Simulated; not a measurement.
# Gd in P-3m1, not its usual structure: which magnetic order is lowest

Wanted: the moments of Gd in P-3m1, not its usual structure and the energy of each order that was tried.

Main program and level: unnamed code; PBEsol with U = 6 eV on Gd f; plane-wave spin-polarised DFT, collinear, default PAW files, self-consistent single point.

Report form: the programs' logs are mostly left out.

This is not the structure that Gd takes at ambient pressure and room temperature; it is a model or a phase of other conditions.

In doubt: warnings of the run leave room for a lower electronic state (steps 3, 4, 5, 7), so energies may not be the lowest and differences between runs may mislead.

### Step 1. Set-up

The structure is trigonal, space group P-3m1 (No. 164). The conventional cell has a = 3.656 Å, b = 3.656 Å, c = 11.780 Å, α = 90.00°, β = 90.00°, γ = 120.00°. Nearest to Gd lie 12 Gd at 3.60 to 3.66 Å. Nearest to Gd lie 12 Gd at 3.64 to 3.66 Å. Nearest to Gd lie 12 Gd at 3.60 to 3.66 Å.

Coordinates:

```cif
data_structure
_symmetry_space_group_name_H-M 'P-3m1'
_symmetry_Int_Tables_number 164
_cell_length_a 3.6555
_cell_length_b 3.6555
_cell_length_c 11.7796
_cell_angle_alpha 90.000
_cell_angle_beta 90.000
_cell_angle_gamma 120.000
_cell_volume 136.32
loop_
_atom_site_label
_atom_site_type_symbol
_atom_site_symmetry_multiplicity
_atom_site_Wyckoff_symbol
_atom_site_fract_x
_atom_site_fract_y
_atom_site_fract_z
_atom_site_occupancy
Gd1 Gd 1 a 0.00000 0.00000 0.00000 1
Gd2 Gd 1 b 0.00000 0.00000 0.50000 1
Gd3 Gd 2 d 0.33333 0.66667 0.24808 1
```

### Step 2. Order 1, typed as ferro ++++

A self-consistent run from these starting moments shows which magnetic state they lead to.

All moments start parallel, the simplest order.

Contents of input.yaml:

```yaml
crystal:
  lattice:
    - [3.6555206459, 0.0, 0.0]
    - [-1.827760323, 3.1657737434, 0.0]
    - [0.0, 0.0, 11.77960696]
  atoms:
    - { symbol: Gd, position: [0.0, 0.0, 0.0], spin: 7.0 }
    - { symbol: Gd, position: [0.0, 0.0, 0.5], spin: 7.0 }
    - { symbol: Gd, position: [0.33333333, 0.66666667, 0.24808348], spin: 7.0 }
    - { symbol: Gd, position: [0.66666667, 0.33333333, 0.75191652], spin: 7.0 }
magnetization:
  spin_polarized: true
kpoints:
  mp_grid: { grid: [8, 8, 2] }
hamiltonian:
  xc: pbesol
  hubbard:
    sites: [{ species: Gd, l: f, u_eff: 6.0 }]
    projectors: ortho-atomic
scf:
  occupations: { method: fermi_dirac, width: 0.05 }
checkpoint:
  write: ground.run
  compress: false
  write_wavefunctions: false
  write_every: 100000
```

Started as:

```bash
$ dft run input.yaml --threads 4 --pin off --max-ram 8192MiB --backend cpu --events-out ev --progress --plain --runs-dir out
```

It took 12 s on 4 threads of Intel Xeon 6975P-C (Granite Rapids), shared host; peak memory 0.72 GiB; 38 s of CPU time.

Site moment by atom:

```
atom  site moment (μB)
 Gd1              7.51
 Gd2              7.52
 Gd3              7.50
 Gd4              7.50
```

The run ends ferromagnetic, with moments up to 7.52 μB.

### Step 3. Order 2, typed as antiferro ++−−

Opposed moments come next; the k mesh has the same density, so that energies compare.

input.yaml, the sections that differ from step 2:

```yaml
crystal:
  lattice:
    - [3.6555206459, 0.0, 0.0]
    - [-1.827760323, 3.1657737434, 0.0]
    - [0.0, 0.0, 11.77960696]
  atoms:
    - { symbol: Gd, position: [0.0, 0.0, 0.0], spin: 7.0 }
    - { symbol: Gd, position: [0.0, 0.0, 0.5], spin: 7.0 }
    - { symbol: Gd, position: [0.33333333, 0.66666667, 0.24808348], spin: -7.0 }
    - { symbol: Gd, position: [0.66666667, 0.33333333, 0.75191652], spin: -7.0 }
# magnetization, kpoints, hamiltonian, scf, checkpoint: as in step 2
```

Run time: 11 s. Hardware: 4 threads; peak memory 0.71 GiB.

Site moment by atom:

```
atom  site moment (μB)
 Gd1              7.38
 Gd2              7.39
 Gd3             -7.35
 Gd4             -7.35
```

The run ends antiferromagnetic, with moments up to 7.39 μB, 1.00 meV an atom above the first run in free energy.

### Step 4. Order 3, typed as antiferro q=(0,1/2,0) +−+−+−+−

Wavevectors q are in fractions of the reciprocal vectors of the first cell as typed.

The cell is doubled to 8 atoms to hold this order.

input.yaml, the sections that differ from step 3:

```yaml
crystal:
  lattice:
    - [3.6555206459, 0.0, 0.0]
    - [-3.655520646, 6.3315474868, 0.0]
    - [0.0, 0.0, 11.77960696]
  atoms:
    - { symbol: Gd, position: [0.0, 0.0, 0.0], spin: 7.0 }
    - { symbol: Gd, position: [0.0, 0.5, 0.0], spin: -7.0 }
    - { symbol: Gd, position: [0.0, 0.0, 0.5], spin: 7.0 }
    - { symbol: Gd, position: [0.0, 0.5, 0.5], spin: -7.0 }
    - { symbol: Gd, position: [0.33333333, 0.333333335, 0.24808348], spin: 7.0 }
    - { symbol: Gd, position: [0.33333333, 0.833333335, 0.24808348], spin: -7.0 }
    - { symbol: Gd, position: [0.66666667, 0.166666665, 0.75191652], spin: 7.0 }
    - { symbol: Gd, position: [0.66666667, 0.666666665, 0.75191652], spin: -7.0 }
kpoints:
  mp_grid: { grid: [8, 4, 2] }
# magnetization, hamiltonian, scf, checkpoint: as in step 3
```

Wall time 80 s (4 threads); peak memory 2.1 GiB; 4.9 min of CPU time.

Site moment by atom:

```
atom  site moment (μB)
 Gd1              7.34
 Gd2             -7.34
 Gd3              7.35
 Gd4             -7.35
 Gd5              7.35
 Gd6             -7.35
 Gd7              7.41
 Gd8             -7.41
```

The run ends antiferromagnetic, with moments up to 7.41 μB, 1.78 meV an atom below the first run in free energy.

### Step 5. Start 4: antiferro q=(0,1/2,0) +−+−−++−

The density is converged from the given moments; the state reached depends on that start.

This order needs a doubled cell of 8 atoms.

input.yaml, as its differences from that of step 4:

```diff
@@ -10,4 +10,4 @@
     - { symbol: Gd, position: [0.0, 0.5, 0.5], spin: -7.0 }
-    - { symbol: Gd, position: [0.33333333, 0.333333335, 0.24808348], spin: 7.0 }
-    - { symbol: Gd, position: [0.33333333, 0.833333335, 0.24808348], spin: -7.0 }
+    - { symbol: Gd, position: [0.33333333, 0.333333335, 0.24808348], spin: -7.0 }
+    - { symbol: Gd, position: [0.33333333, 0.833333335, 0.24808348], spin: 7.0 }
     - { symbol: Gd, position: [0.66666667, 0.166666665, 0.75191652], spin: 7.0 }
```

It took 69 s on 4 threads; peak memory 2 GiB.

The run ends antiferromagnetic, with moments up to 7.39 μB, 2.65 meV an atom below the first run in free energy.

### Step 6. Start 5: antiferro q=(0,1/2,1/2) +−+−−++−

The cell is doubled to 8 atoms to hold this order.

This run holds the same structure in another cell (c 11.780 → 12.334 Å, α 90.0 → 72.8°, β 90.0 → 98.5°).

input.yaml, the sections that differ from step 5:

```yaml
crystal:
  lattice:
    - [3.6555206459, 0.0, 0.0]
    - [-3.655520646, 6.3315474868, 0.0]
    - [-1.827760323, 3.1657737434, 11.77960696]
  atoms:
    - { symbol: Gd, position: [0.0, 0.0, 0.0], spin: 7.0 }
    - { symbol: Gd, position: [0.0, 0.5, 0.0], spin: -7.0 }
    - { symbol: Gd, position: [0.0, 0.75, 0.5], spin: 7.0 }
    - { symbol: Gd, position: [0.0, 0.25, 0.5], spin: -7.0 }
    - { symbol: Gd, position: [0.33333333, 0.209291595, 0.24808348], spin: -7.0 }
    - { symbol: Gd, position: [0.33333333, 0.709291595, 0.24808348], spin: 7.0 }
    - { symbol: Gd, position: [0.66666667, 0.790708405, 0.75191652], spin: 7.0 }
    - { symbol: Gd, position: [0.66666667, 0.290708405, 0.75191652], spin: -7.0 }
kpoints:
  mp_grid: { grid: [7, 7, 7] }
# magnetization, hamiltonian, scf, checkpoint: as in step 5
```

The job ended after 5 min (4 threads; peak memory 6.1 GiB).

The run was cut off at its time limit.

The program's message: “Error: SIGTERM received: cancelled by the caller after 9 completed SCF iterations”

### Step 7. Start 6: antiferro +−+−

input.yaml, the sections that differ from step 6:

```yaml
crystal:
  lattice:
    - [3.6555206459, 0.0, 0.0]
    - [-1.827760323, 3.1657737434, 0.0]
    - [0.0, 0.0, 11.77960696]
  atoms:
    - { symbol: Gd, position: [0.0, 0.0, 0.0], spin: 7.0 }
    - { symbol: Gd, position: [0.0, 0.0, 0.5], spin: -7.0 }
    - { symbol: Gd, position: [0.33333333, 0.66666667, 0.24808348], spin: 7.0 }
    - { symbol: Gd, position: [0.66666667, 0.33333333, 0.75191652], spin: -7.0 }
kpoints:
  mp_grid: { grid: [8, 8, 2] }
# magnetization, hamiltonian, scf, checkpoint: as in step 6
```

Run time: 14 s. Hardware: 4 threads; peak memory 0.72 GiB.

The run ends antiferromagnetic, with moments up to 7.46 μB, 9.80 meV an atom below the first run in free energy.

### Step 8. Energies of the orders

Lowest of the starts tried; no proof of the ground state. Ranking, by row:

```
                   typed order        final state  order kept  energy over the lowest (meV an atom)  energy (meV a magnetic atom)  largest moment (μB)  net moment (μB a cell)  atoms
                antiferro +-+-  antiferromagnetic         yes                                     0                             0                7.456                  -0.038      4
antiferro q=(0,1/2,0) +-+--++-  antiferromagnetic         yes                                 7.155                         7.155                7.386                       0      8
antiferro q=(0,1/2,0) +-+-+-+-  antiferromagnetic         yes                                 8.018                         8.018                7.414                       0      8
                    ferro ++++      ferromagnetic         yes                                 9.801                         9.801                7.523                   31.33      4
                antiferro ++--  antiferromagnetic         yes                                 10.81                         10.81                7.393                   0.131      4
```

### Step 9. Against a Heisenberg model

Couplings from a run on the lowest state (constrained moments), the nearest shells, then any above a tenth of the largest J:

```
 pair  distance (Å)  mean J (meV)  range within the shell (meV)
Gd–Gd          3.60          1.53                           3.5
Gd–Gd          3.64          1.34                           3.2
Gd–Gd          3.66          1.78                          0.46
Gd–Gd          5.13        -0.873                          0.54
Gd–Gd          5.16        -0.810                          0.43
Gd–Gd          5.89         -1.22                         0.090
Gd–Gd          6.21         -1.19                             0
Gd–Gd          6.30        -0.669                          0.72
Gd–Gd          6.32        -0.507                          0.30
Gd–Gd          6.33        -0.518                          0.92
Gd–Gd          7.21         -1.45                             0
Gd–Gd          7.28         -1.26                             0
Gd–Gd          7.31        -0.102                           1.2
```

With E = −Σ J e·e over ordered pairs, summed pair by pair out to 9.39 Å, the orders cost (meV a magnetic atom):

```
                   typed order  self-consistent  from the couplings
                antiferro +-+-              0.0                 0.0
antiferro q=(0,1/2,0) +-+--++-              7.2                 2.7
antiferro q=(0,1/2,0) +-+-+-+-              8.0                 3.4
                    ferro ++++              9.8                 2.6
                antiferro ++--             10.8                 3.6
```

### Step 10. Results

| Property | Result |
| --- | --- |
| lowest state found | antiferromagnetic (typed antiferro +−+−) |
| largest site moment in that state | 7.46 μB |
| net moment a cell in that state | -0.04 μB |
| next state | antiferromagnetic, 7.16 meV a magnetic atom higher |

In words: Of the runs that finished, the antiferromagnetic state from the start «antiferro +−+−» lies lowest, with moments up to 7.46 μB, 7.2 meV a magnetic atom below the next, another antiferromagnetic state. The moments on Gd change by no more than 3 % between the orders, so they keep their size. A coupling run on the lowest state with moments reads a negative rotation (-96 meV a cell at q = (0.00, 0.00, -0.50) of its cell, a point of a coarse mesh), so another order, collinear or not, may lie lower; for orders in the ranking the self-consistent energies outweigh this reading. The couplings rank the orders otherwise than the self-consistent runs; why was not tested. Not in the ranking, since the run did not finish: «antiferro q=(0,1/2,1/2) +−+−−++−».

Caveats: Only free energies at a smearing of 0.05 eV are compared; with states at the Fermi level the differences shift at zero width. Only 5 distinct end states were reached, which is no proof of the ground state: further patterns and wavevectors are not in the ranking. The cell is a computed entry of a database, at its computed volume; whether it is the phase that this substance takes at low temperature was not checked, so the results belong to this structure alone. The 4f shell is half filled, so it carries no orbital moment to first order.

[Logs and program files are shortened in this print: banners, set-up blocks, solver, clock and traceback lines can be left out without a mark of their own.]

[Logs are printed without paths, hosts, clocks, repeated set-up lines and the standing remarks that a program may print on its own settings, such as how far it seeks lower states.]

[Hosts, paths, dates, database ids (printed as entryN), source tags and the programs' standing remarks are cut or masked in the printed files.]

[Where a cell is said to come from a database of computed structures, the database is the Materials Project.]
